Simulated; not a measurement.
# Charge state +1 of Be_Ga in GaN (F-43m)

Aim: the structure, spin and electronic states of Be_Ga in GaN (F-43m) with charge +1. The model is a cell of 54 host atoms with 1 Ga taken out and 1 Be put in.

Program: an electronic-structure code. Level of theory: plane-wave PAW DFT, r2SCAN; relaxation and single points of a defect supercell at fixed charge in a uniform background. Results are calculated unless marked as measured.

### Step 1. Starting point

The cell holds 54 atoms: 26 Ga, 27 N and 1 Be. Cell: a = 9.542 Å, b = 9.542 Å, c = 9.542 Å, α = 60.0°, β = 60.0°, γ = 60.0°. It derives from GaN (space group F-43m). Nearest the centre at fractional (0.333, 0.667, 0.667): Be35 at 0.00 Å, N30 at 1.95 Å, N18 at 1.95 Å, N34 at 1.95 Å, N36 at 1.95 Å, Ga33 at 3.18 Å, Ga17 at 3.18 Å, Ga29 at 3.18 Å. The cell carries charge +1.

As a file:

```xyz
54
Lattice="0.0000 6.7473 6.7473 6.7473 0.0000 6.7473 6.7473 6.7473 0.0000" Properties=species:S:1:pos:R:3 pbc="T T T"
Ga    0.0000    0.0000    0.0000
N     1.1245    1.1245    1.1245
Ga    2.2491    2.2491    0.0000
N     3.3736    3.3736    1.1245
Ga    4.4982    4.4982    0.0000
N     5.6227    5.6227    1.1245
Ga    2.2491    0.0000    2.2491
N     3.3736    1.1245    3.3736
Ga    4.4982    2.2491    2.2491
N     5.6227    3.3736    3.3736
Ga    6.7473    4.4982    2.2491
N     7.8718    5.6227    3.3736
Ga    4.4982    0.0000    4.4982
N     5.6227    1.1245    5.6227
Ga    6.7473    2.2491    4.4982
N     7.8718    3.3736    5.6227
Ga    8.9964    4.4982    4.4982
N    10.1209    5.6227    5.6227
Ga    0.0000    2.2491    2.2491
N     1.1245    3.3736    3.3736
Ga    2.2491    4.4982    2.2491
N     3.3736    5.6227    3.3736
Ga    4.4982    6.7473    2.2491
N     5.6227    7.8718    3.3736
Ga    2.2491    2.2491    4.4982
N     3.3736    3.3736    5.6227
Ga    4.4982    4.4982    4.4982
N     5.6227    5.6227    5.6227
Ga    6.7473    6.7473    4.4982
N     7.8718    7.8718    5.6227
Ga    4.4982    2.2491    6.7473
N     5.6227    3.3736    7.8718
Ga    6.7473    4.4982    6.7473
N     7.8718    5.6227    7.8718
Be    8.9964    6.7473    6.7473
N    10.1209    7.8718    7.8718
Ga    0.0000    4.4982    4.4982
N     1.1245    5.6227    5.6227
Ga    2.2491    6.7473    4.4982
N     3.3736    7.8718    5.6227
Ga    4.4982    8.9964    4.4982
N     5.6227   10.1209    5.6227
Ga    2.2491    4.4982    6.7473
N     3.3736    5.6227    7.8718
Ga    4.4982    6.7473    6.7473
N     5.6227    7.8718    7.8718
Ga    6.7473    8.9964    6.7473
N     7.8718   10.1209    7.8718
Ga    4.4982    4.4982    8.9964
N     5.6227    5.6227   10.1209
Ga    6.7473    6.7473    8.9964
N     7.8718    7.8718   10.1209
Ga    8.9964    8.9964    8.9964
N    10.1209   10.1209   10.1209
```

Screening for the image-charge correction: ε∞ = 6.00, ε0 = 10.56, computed on the host (DFPT, PBEsol, on the r2SCAN cell), and a cell off the functional's own equilibrium shifts the ionic part.

The cell's shortest repeat is 9.5 Å.

The run is spin-polarised, with the moment locked to 2 μB.

### Step 2. Relaxation, r2SCAN

Each atom starts 0.05 Å or so off its site in a random direction: a symmetric start keeps its symmetry, and would miss off-centre moves and Jahn–Teller distortions. Forces are taken on a 2×2×2 shifted mesh. The cell holds 1 electron fewer than the neutral one, with a uniform background that keeps it neutral on the whole. The moment is locked at 2 μB to get this spin state; other moments, where tried, are runs of their own.

qp1_M2.relax/input.yaml reads:

```yaml
crystal:
  lattice:
    - [0.0, 6.74729083, 6.74729083]
    - [6.74729083, 0.0, 6.74729083]
    - [6.74729083, 6.74729083, 0.0]
  atoms:
    - { symbol: Ga, position: [0.0, 0.0, 0.0] }
    - { symbol: "N", position: [0.08333333, 0.08333333, 0.08333333] }
    - { symbol: Ga, position: [0.0, 0.0, 0.33333333] }
    - { symbol: "N", position: [0.08333333, 0.08333333, 0.41666667] }
    - { symbol: Ga, position: [0.0, 0.0, 0.66666667] }
    - { symbol: "N", position: [0.08333333, 0.08333333, 0.75] }
    - { symbol: Ga, position: [0.0, 0.33333333, 0.0] }
    - { symbol: "N", position: [0.08333333, 0.41666667, 0.08333333] }
    - { symbol: Ga, position: [0.0, 0.33333333, 0.33333333] }
    - { symbol: "N", position: [0.08333333, 0.41666667, 0.41666667] }
    - { symbol: Ga, position: [0.0, 0.33333333, 0.66666667] }
    - { symbol: "N", position: [0.08333333, 0.41666667, 0.75] }
    - { symbol: Ga, position: [0.0, 0.66666667, 0.0] }
    - { symbol: "N", position: [0.08333333, 0.75, 0.08333333] }
    - { symbol: Ga, position: [0.0, 0.66666667, 0.33333333] }
    - { symbol: "N", position: [0.08333333, 0.75, 0.41666667] }
    - { symbol: Ga, position: [0.0, 0.66666667, 0.66666667] }
    - { symbol: "N", position: [0.08333333, 0.75, 0.75] }
    - { symbol: Ga, position: [0.33333333, 0.0, 0.0] }
    - { symbol: "N", position: [0.41666667, 0.08333333, 0.08333333] }
    - { symbol: Ga, position: [0.33333333, 0.0, 0.33333333] }
    - { symbol: "N", position: [0.41666667, 0.08333333, 0.41666667] }
    - { symbol: Ga, position: [0.33333333, 0.0, 0.66666667] }
    - { symbol: "N", position: [0.41666667, 0.08333333, 0.75] }
    - { symbol: Ga, position: [0.33333333, 0.33333333, 0.0] }
    - { symbol: "N", position: [0.41666667, 0.41666667, 0.08333333] }
    - { symbol: Ga, position: [0.33333333, 0.33333333, 0.33333333] }
    - { symbol: "N", position: [0.41666667, 0.41666667, 0.41666667] }
    - { symbol: Ga, position: [0.33333333, 0.33333333, 0.66666667] }
    - { symbol: "N", position: [0.41666667, 0.41666667, 0.75] }
    - { symbol: Ga, position: [0.33333333, 0.66666667, 0.0] }
    - { symbol: "N", position: [0.41666667, 0.75, 0.08333333] }
    - { symbol: Ga, position: [0.33333333, 0.66666667, 0.33333333] }
    - { symbol: "N", position: [0.41666667, 0.75, 0.41666667] }
    - { symbol: Be, position: [0.33333333, 0.66666667, 0.66666667] }
    - { symbol: "N", position: [0.41666667, 0.75, 0.75] }
    - { symbol: Ga, position: [0.66666667, 0.0, 0.0] }
    - { symbol: "N", position: [0.75, 0.08333333, 0.08333333] }
    - { symbol: Ga, position: [0.66666667, 0.0, 0.33333333] }
    - { symbol: "N", position: [0.75, 0.08333333, 0.41666667] }
    - { symbol: Ga, position: [0.66666667, 0.0, 0.66666667] }
    - { symbol: "N", position: [0.75, 0.08333333, 0.75] }
    - { symbol: Ga, position: [0.66666667, 0.33333333, 0.0] }
    - { symbol: "N", position: [0.75, 0.41666667, 0.08333333] }
    - { symbol: Ga, position: [0.66666667, 0.33333333, 0.33333333] }
    - { symbol: "N", position: [0.75, 0.41666667, 0.41666667] }
    - { symbol: Ga, position: [0.66666667, 0.33333333, 0.66666667] }
    - { symbol: "N", position: [0.75, 0.41666667, 0.75] }
    - { symbol: Ga, position: [0.66666667, 0.66666667, 0.0] }
    - { symbol: "N", position: [0.75, 0.75, 0.08333333] }
    - { symbol: Ga, position: [0.66666667, 0.66666667, 0.33333333] }
    - { symbol: "N", position: [0.75, 0.75, 0.41666667] }
    - { symbol: Ga, position: [0.66666667, 0.66666667, 0.66666667] }
    - { symbol: "N", position: [0.75, 0.75, 0.75] }
  host:
    repeats: [3, 3, 3]
    atoms:
      - { symbol: Ga, position: [0.0, 0.0, 0.0] }
      - { symbol: "N", position: [0.25, 0.25, 0.25] }
total_charge: 1
basis:
  ecutwfc: 500
  xc_grid: 2
hamiltonian:
  xc: r2scan
  pseudopotentials: { kind: paw, paw: { folder: soft_1 } }
kpoints:
  mp_grid: { grid: [2, 2, 2], shift: [0.5, 0.5, 0.5] }
magnetization:
  spin_polarized: true
  initial_magnetization: 2
  spin_locking: { lock_magnetization: hard }
scf:
  occupations: { method: fixed }
  max_iter: 100
output:
  forces: true
  charged_corrections:
    epsilon: 6.0
    static_epsilon: 10.56
    defect_position: [0.333333, 0.666667, 0.666667]
relax:
  f_tol: 0.02
  max_steps: 80
  random_displacement: { amplitude: 0.05, seed: 3729 }
checkpoint:
  write: "../qp1_M2.relax.run"
  compress: false
  write_wavefunctions: true
  write_every: 100000
```

The run is started by

```bash
$ dft run input.yaml --threads 4 --pin off --max-ram 15073MiB --backend cpu --events-out ev --progress --plain --runs-dir out
```

Numbers of over 12 decimals in the logs are rounded to 6 here.

Log:

```text
[... repeated set-up lines and file paths are left out, and long positions are rounded to six places ...]
Warning: This run holds its total moment fixed (magnetization.spin_locking.lock_magnetization: hard) and mixes its density by anderson or broyden (scf.mixing.algorithm, typed or taken by auto). [...]
Engine: dft, aarch64-unknown-linux-gnu
Pseudopotentials: kind: paw
Pseudopotential: Ga, paw, valence charge 13, recommended cutoff 500 eV (meta_gga), soft_1/Ga.paw
Pseudopotential: N, paw, valence charge 5, recommended cutoff 500 eV (meta_gga), soft_1/N.paw
Pseudopotential: Be, paw, valence charge 2, recommended cutoff 500 eV (meta_gga), soft_1/Be.paw
Functional definition: r2SCAN
  parameter k0 = 0.174
  parameter k1 = 0.065
  parameter a1 = 4.9479
  exchange = r2scan_x(k0 = k0, k1 = k1, a1 = a1)
  correlation = r2scan_c
Crystal: 54 atoms, lattice volume = 614.353 Å³
Basis set: ecut = 500 eV, 15593 PW (Γ), exchange–correlation on 144×144×144 points (8 copies of the dense FFT grid, shifted against one another)
Bands: 292, of which v1, the nominal top of the filled ones, is band 237 counted from 1 (236 counted from 0)
Symmetry: 1 space group operations
k-points: 4 of 8 (time reversal used)
Non-local potential: Ga, projectors of the file, l = 0: 2, l = 1: 2, l = 2: 3, l = 3: 1
Non-local potential: N, projectors of the file, l = 0: 2, l = 1: 2, l = 2: 1
Non-local potential: Be, projectors of the file, l = 0: 2, l = 1: 2, l = 2: 1
PAW form: soft (Blöchl's): semilocal exchange-correlation on the pseudo side does not see the compensation charge
PAW frozen core: Ga, regenerated for the run's functional (the file was generated under x = pbe(κ = 0.804, μ = 0.219515), c = pbe(β = 0.066725))
PAW frozen core: N, regenerated for the run's functional (the file was generated under x = pbe(κ = 0.804, μ = 0.219515), c = pbe(β = 0.066725))
PAW frozen core: Be, regenerated for the run's functional (the file was generated under x = pbe(κ = 0.804, μ = 0.219515), c = pbe(β = 0.066725))
PAW one-centre angular grid: Ga, 590 points (default); XC on 160 Gauss nodes
PAW one-centre angular grid: N, 302 points (default); XC on 160 Gauss nodes
PAW one-centre angular grid: Be, 302 points (default); XC on 224 Gauss nodes
Initial density: superposition of atomic densities (chi_scale 0.1, normalization cell, long waves kept (reshape's long-wave potential 0.13 eV rms))
Starting moments: Σ|m| = 2 μB on 54 of 54 sites
Initial wavefunctions: pseudopotential atomic-orbital guess
Functional: x = r2scan, c = r2scan; τ floored in thin density (d = 2e-4 eV/Å³)
SCF iter   1: F=—  HF=-109085.167235 eV  |F-HF|=—  |Δ(HF+E_count)|=         —  Δρ=6.12e-2 (↑5.89e-2 ↓6.12e-2)  dr2=6.68e1  dr2_τ=1.80e0  dr2_m=2.06e-1  M=2.000 μB ∫|m|=2.065 μB  β_m=1.20  ethr=3.10e-3  ⟨swp⟩=4.0  Hψ=6182  notcnv=0  defer=394
preconditioner: auto → Resta (q_TF=auto, 2.613 Å⁻¹)  ε∞=4.3  [insulator: Δε(μ)=0.021 eV  Ē_g=17.859 eV  n_scr=168 (ndim 8)  ℏωp=32.6 eV  f_vac=0.000  ε∞_Penn≈4.3]
spin=Collinear: Resta preconditioning applied to the charge; magnetization (m = ρ↑ − ρ↓) channel mixes plain (no charge-response kernel on spin).
SCF iter   2: F=—  HF=-109073.479774 eV  |F-HF|=—  |Δ(HF+E_count)|=    1.17e1  Δρ=3.87e-2 (↑3.87e-2 ↓3.73e-2)  dr2=2.40e1  dr2_τ=9.62e-2  dr2_m=1.23e-2  M=2.000 μB ∫|m|=2.334 μB  β_m=1.20  ethr=3.10e-3  ⟨swp⟩=2.1  Hψ=4430  notcnv=0  defer=416  κ⁻¹=1.0e0(r=1)
SCF iter   3: F=—  HF=-109071.253589 eV  |F-HF|=—  |Δ(HF+E_count)|=    2.23e0  Δρ=1.79e-2 (↑1.65e-2 ↓1.79e-2)  dr2=4.21e0  dr2_τ=2.40e-2  dr2_m=1.74e-2  M=2.000 μB ∫|m|=2.486 μB  β_m=1.20  ethr=3.10e-3  ⟨swp⟩=2.0  Hψ=3837  notcnv=0  defer=415  κ⁻¹=8.1e-2(r=2)
SCF iter   4: F=—  HF=-109071.042090 eV  |F-HF|=—  |Δ(HF+E_count)|=   2.11e-1  Δρ=9.67e-3 (↑9.67e-3 ↓9.24e-3)  dr2=1.27e0  dr2_τ=1.40e-2  dr2_m=5.06e-3  M=2.000 μB ∫|m|=2.448 μB  β_m=1.20  ethr=8.88e-4  ⟨swp⟩=2.0  Hψ=2880  notcnv=0  defer=422  κ⁻¹=2.5e-2(r=3)
SCF iter   5: F=—  HF=-109070.975503 eV  |F-HF|=—  |Δ(HF+E_count)|=   6.66e-2  Δρ=4.02e-3 (↑3.80e-3 ↓4.02e-3)  dr2=2.86e-1  dr2_τ=3.10e-3  dr2_m=3.27e-3  M=2.000 μB ∫|m|=2.412 μB  β_m=1.20  ethr=2.69e-4  ⟨swp⟩=2.0  Hψ=2342  notcnv=0  defer=419  κ⁻¹=4.4e-3(r=4)
SCF iter   6: F=—  HF=-109071.003682 eV  |F-HF|=—  |Δ(HF+E_count)|=   2.82e-2  Δρ=2.30e-3 (↑1.81e-3 ↓2.30e-3)  dr2=6.21e-2  dr2_τ=7.09e-4  dr2_m=1.26e-3  M=2.000 μB ∫|m|=2.396 μB  β_m=1.20  ethr=6.03e-5  ⟨swp⟩=2.5  Hψ=3888  notcnv=0  defer=424  κ⁻¹=1.2e-3(r=5)
SCF iter   7: F=—  HF=-109071.024049 eV  |F-HF|=—  |Δ(HF+E_count)|=   2.04e-2  Δρ=1.60e-3 (↑1.60e-3 ↓1.43e-3)  dr2=2.53e-2  dr2_τ=1.50e-4  dr2_m=1.26e-4  M=2.000 μB ∫|m|=2.409 μB  β_m=1.20  ethr=1.31e-5  ⟨swp⟩=2.5  Hψ=3657  notcnv=0  defer=424  κ⁻¹=3.5e-4(r=6)
SCF iter   8: F=—  HF=-109071.036605 eV  |F-HF|=—  |Δ(HF+E_count)|=   1.26e-2  Δρ=9.03e-4 (↑8.05e-4 ↓9.03e-4)  dr2=8.29e-3  dr2_τ=4.92e-5  dr2_m=1.36e-4  M=2.000 μB ∫|m|=2.417 μB  β_m=1.20  ethr=5.35e-6  ⟨swp⟩=3.0  Hψ=3775  notcnv=0  defer=424  κ⁻¹=8.4e-5(r=7)
SCF iter   9: F=—  HF=-109071.039280 eV  |F-HF|=—  |Δ(HF+E_count)|=   2.67e-3  Δρ=3.47e-4 (↑3.47e-4 ↓3.35e-4)  dr2=1.62e-3  dr2_τ=1.65e-5  dr2_m=4.45e-5  M=2.000 μB ∫|m|=2.415 μB  β_m=1.20  ethr=1.75e-6  ⟨swp⟩=2.0  Hψ=3903  notcnv=0  defer=424  κ⁻¹=3.7e-5(r=8)
[...]
relax step   5: F+E_penalty+E_count = -109072.80903408 eV  Δ(F+E_penalty+E_count) = -1.715e-4 eV  max|allowed force component| = 2.109e-2 eV/Å  Δτ_max = 0.0019 Å  (7 SCF iters, accepted)
[...]
relax step   6: F+E_penalty+E_count = -109072.80910626 eV  Δ(F+E_penalty+E_count) = -7.219e-5 eV  max|allowed force component| = 6.827e-3 eV/Å  Δτ_max = 0.0026 Å  (7 SCF iters, accepted)
NSCF: frozen V_eff on 4 k-points
the band table was solved once a step of the walk had ended and its energy, with any forces and stress, was formed, with the checks that follow a solve (9070 applications of the Hamiltonian). They found nothing against the state; [...]
iter 1 solved again at ethr=2.95e-12 eV; its pass at ethr=3.10e-3 eV (dr2=1.40e-8 eV) is discarded
SCF iter   1: F=—  HF=-109072.809106 eV  |F-HF|=—  |Δ(HF+E_count)|=         —  Δρ=9.67e-7 (↑9.63e-7 ↓9.67e-7)  dr2=1.40e-8  dr2_τ=1.64e-10  dr2_m=3.14e-10  M=2.000 μB ∫|m|=2.420 μB  β_m=1.20  ethr=2.95e-12  ⟨swp⟩=2.0  Hψ=8365  notcnv=0
SCF iter   2: F=-109072.809106 eV  HF=-109072.809106 eV  |F-HF|=1.51e-9  |Δ(HF+E_count)|=   1.25e-9  Δρ=6.97e-7 (↑6.70e-7 ↓6.97e-7)  dr2=7.15e-9  dr2_τ=5.37e-11  dr2_m=1.70e-11  M=2.000 μB ∫|m|=2.420 μB  ethr=2.95e-12  ⟨swp⟩=2.0  Hψ=4264  notcnv=0
SCF 7 converged in 2 iterations: F = -109072.809106 eV  dr2 = 7.15e-9
NSCF: frozen V_eff on 4 k-points
the band table was solved once a step of the walk had ended and its energy, with any forces and stress, was formed, with the checks that follow a solve (7044 applications of the Hamiltonian). They found nothing against the state; [...]
SCF converged after 2 iterations
Stability not checked: this state was not tested for a lower state beside it, because the mixer in use, unlike msr1, does not test its closes by its own steps (another_mixer; see scf.mixing.algorithm and scf.lower_state_search)
Magnetization: 2.0000 μB (238.0000 up, 236.0000 down)
Absolute magnetization: 2.4215 μB (∫|ρ↑−ρ↓|, with the PAW one-centre terms)
Spin contamination: 0.0037 ħ² per cell (⟨S²⟩ above its minimum at these occupations)
Per-site moments (μB) at R_I (Å): [(0.00151896, 0.803074), (0.042451, 0.803694), (0.00157408, 0.802862), [... 51 left out ...]
Free energy (F): -109072.809106 eV
Harris-Foulkes:  -109072.809106 eV  (|F-HF|=1.51e-9)
Internal energy: -109072.809106 eV  (E = F + TS)
E sigma→0 (E₀):  -109072.809106 eV
Fermi energy:    8.949013 (↑ 9.019208, ↓ 8.755235) eV
--- Per-component energies (eV) ---
  E_band       = -510.285792
  E_kinetic    = 6367.984763
  E_local      = -37742.919103  (includes V_loc(G=0)·N_el)
  E_nonlocal   = -1343.673525
  E_hartree    = 23747.212497
  E_xc         = -3073.963190
  E_vxc        = -3723.339908  (∫ρ·V_xc dr)
  E_paw        = -55859.333725  (= ΣΔE_a)
  E_vpaw       = -11766.450424  (= ΣTr[D̂ρ^β])
  E_aug_tail   = 0.000423  (compensation charges beyond the density's cutoff)
  E_vtau       = 203.686744  (kinetic-family band-sum trace: ∫τ·v_τ [+ j·A + Jᵃ·Aᵃ] dr)
  E_ewald      = -41150.327271
  E_core_change = -17.789976  (= ΣΔE_core)
  E_smearing   = -0.000000  (= −TS)
  E_closure    = -0.000000  (closes the sum)
  E_deformation_potential = 17.819670  (in the stress; not in F)
  Σ components = -109072.809106   (vs F -109072.809106, Δ=0.00e0)
--- Forces (eV/Å), atoms counted from 1 ---
  atom   1  Ga     0.00116522     0.00018551     0.00025481
  atom   2  N     -0.00071253    -0.00076179     0.00005441
  [... 14 atoms left out ...]
  atom  17  Ga    -0.00038027    -0.00077267    -0.00092707
  atom  18  N      0.00064746     0.00211018     0.00122388
  [... 6 atoms left out ...]
  atom  25  Ga     0.00053168    -0.00044557     0.00000243
  [... 3 atoms left out ...]
  atom  29  Ga    -0.00037736    -0.00011595    -0.00112451
  atom  30  N      0.00251372    -0.00168904     0.00304559
  [... 2 atoms left out ...]
  atom  33  Ga     0.00083930    -0.00019386    -0.00070372
  atom  34  N      0.00013525    -0.00064561     0.00158895
  atom  35  Be    -0.00417449    -0.00182424    -0.00685109
  atom  36  N      0.00386356     0.00523237     0.00487146
  [... 10 atoms left out ...]
  atom  47  Ga     0.00116181     0.00096978     0.00132274
  [... 7 atoms left out ...]
  max |Σ_I F_I| component: 1.78e-3 eV/Å
--- Charged-cell corrections in eV (Makov–Payne, q = +1.000 e, ε = 10.560) ---
  F (periodic)     = -109072.809106  (uncorrected; the corrections below are reported, never added to it)
  E_corr1          = +0.231646  (monopole, q²α_M/2εL)
  F Makov-Payne    = -109072.577460  (F + E_corr1; no measured alignment; for a localised charge, not one spread in a band: unchecked)
  no potential alignment in this run, which stands beside a crystal: run the host's input off dft write-host-input, and read the two finished runs by dft place-levels (neither reads a slab, a wire or a sheet, whose cell leaves a vacuum)
--- Band table (eV; the first three rows and the last of 8) ---
  k-point 0 ↑: bands = ["-7.5289", "-7.0643", "-6.8830", "-6.8830", [... 284 left out ...] "18.5400", "18.7261", "19.3852", "19.8404"]
  k-point 1 ↑: bands = ["-7.3505", "-7.1877", "-7.0466", "-6.9514", [... 284 left out ...] "18.2902", "18.8388", "19.0286", "19.1550"]
  [... further k-points left out ...]
--- Relaxed structure (6 steps of the walk, 6 accepted, 0 SCFs on fresh bases) ---
  F+E_penalty+E_count = -109072.80910626 eV   max|allowed force component| = 6.827e-3 eV/Å
  atoms:
    - { symbol: Ga, position: [0.000205, 0.000187, -0.000620] }
    - { symbol: N, position: [0.083408, 0.083614, 0.082824] }
    [... 14 atoms left out ...]
    - { symbol: Ga, position: [0.004090, 0.667428, 0.666619] }
    - { symbol: N, position: [0.097622, 0.745602, 0.744782] }
    [... 6 atoms left out ...]
    - { symbol: Ga, position: [0.333915, 0.337493, -0.005444] }
    [... 3 atoms left out ...]
    - { symbol: Ga, position: [0.333977, 0.337540, 0.666616] }
    - { symbol: N, position: [0.412155, 0.431051, 0.744793] }
    [... 2 atoms left out ...]
    - { symbol: Ga, position: [0.333984, 0.667425, 0.336718] }
    - { symbol: N, position: [0.412146, 0.745593, 0.430273] }
    - { symbol: Be, position: [0.333250, 0.666757, 0.665793] }
    - { symbol: N, position: [0.412208, 0.745673, 0.744853] }
    [... 10 atoms left out ...]
    - { symbol: Ga, position: [0.661912, 0.337486, 0.666553] }
    [... 7 atoms left out ...]
```

Wall time 12 min (4 threads of Arm Neoverse V2, shared host); peak memory 6 GiB; 46 min of CPU time.

Step by step:

```csv
step,energy less that of the first step (eV),largest force component (eV/Å)
1,0.0000,1.6700
2,-1.3081,0.8915
3,-1.7668,0.1009
4,-1.7692,0.0317
5,-1.7694,0.0211
6,-1.7694,0.0068
```

The atoms that moved most (Å, from the sites as typed, ahead of the random displacement, the mean shift of all atoms taken out):

```csv
atom,dx,dy,dz,length
N34,0.064,0.064,-0.063,0.110
N18,-0.063,0.064,0.064,0.110
N30,0.064,-0.063,0.064,0.110
N36,-0.062,-0.062,-0.062,0.108
Ga17,0.007,0.030,0.030,0.043
Ga29,0.030,0.007,0.030,0.043
Ga33,0.030,0.030,0.007,0.043
Ga25,-0.007,-0.030,0.029,0.043
```

The largest force component ends at 0.0068 eV/Å, within the tolerance of 0.02 eV/Å. The energy fell by 1.77 eV, counted from the randomly displaced start.

Neighbours of Be35 at the end:

```csv
atom,distance (Å)
N34,1.835
N18,1.836
N30,1.836
N36,1.846
Ga33,3.133
Ga17,3.134
Ga29,3.134
Ga21,3.138
Ga51,3.138
Ga5,3.139
Ga47,3.139
Ga13,3.139
Ga25,3.139
Ga23,3.143
Ga53,3.143
Ga31,3.144
```

(Part 1 of 2 ends here.)

[Logs are printed without paths, hosts, clocks, repeated set-up lines and the standing remarks that a program may print on its own settings, such as how far it seeks lower states.]

[Hosts, paths, dates, database ids (printed as entryN), source tags and the programs' standing remarks are cut or masked in the printed files.]

[A defect's name tells the site on which it was built; relaxed atoms can leave that site.]

[For some hosts the program warned that the k-mesh of the response run may be too coarse for force constants and the static dielectric constant; such warnings are not shown here.]
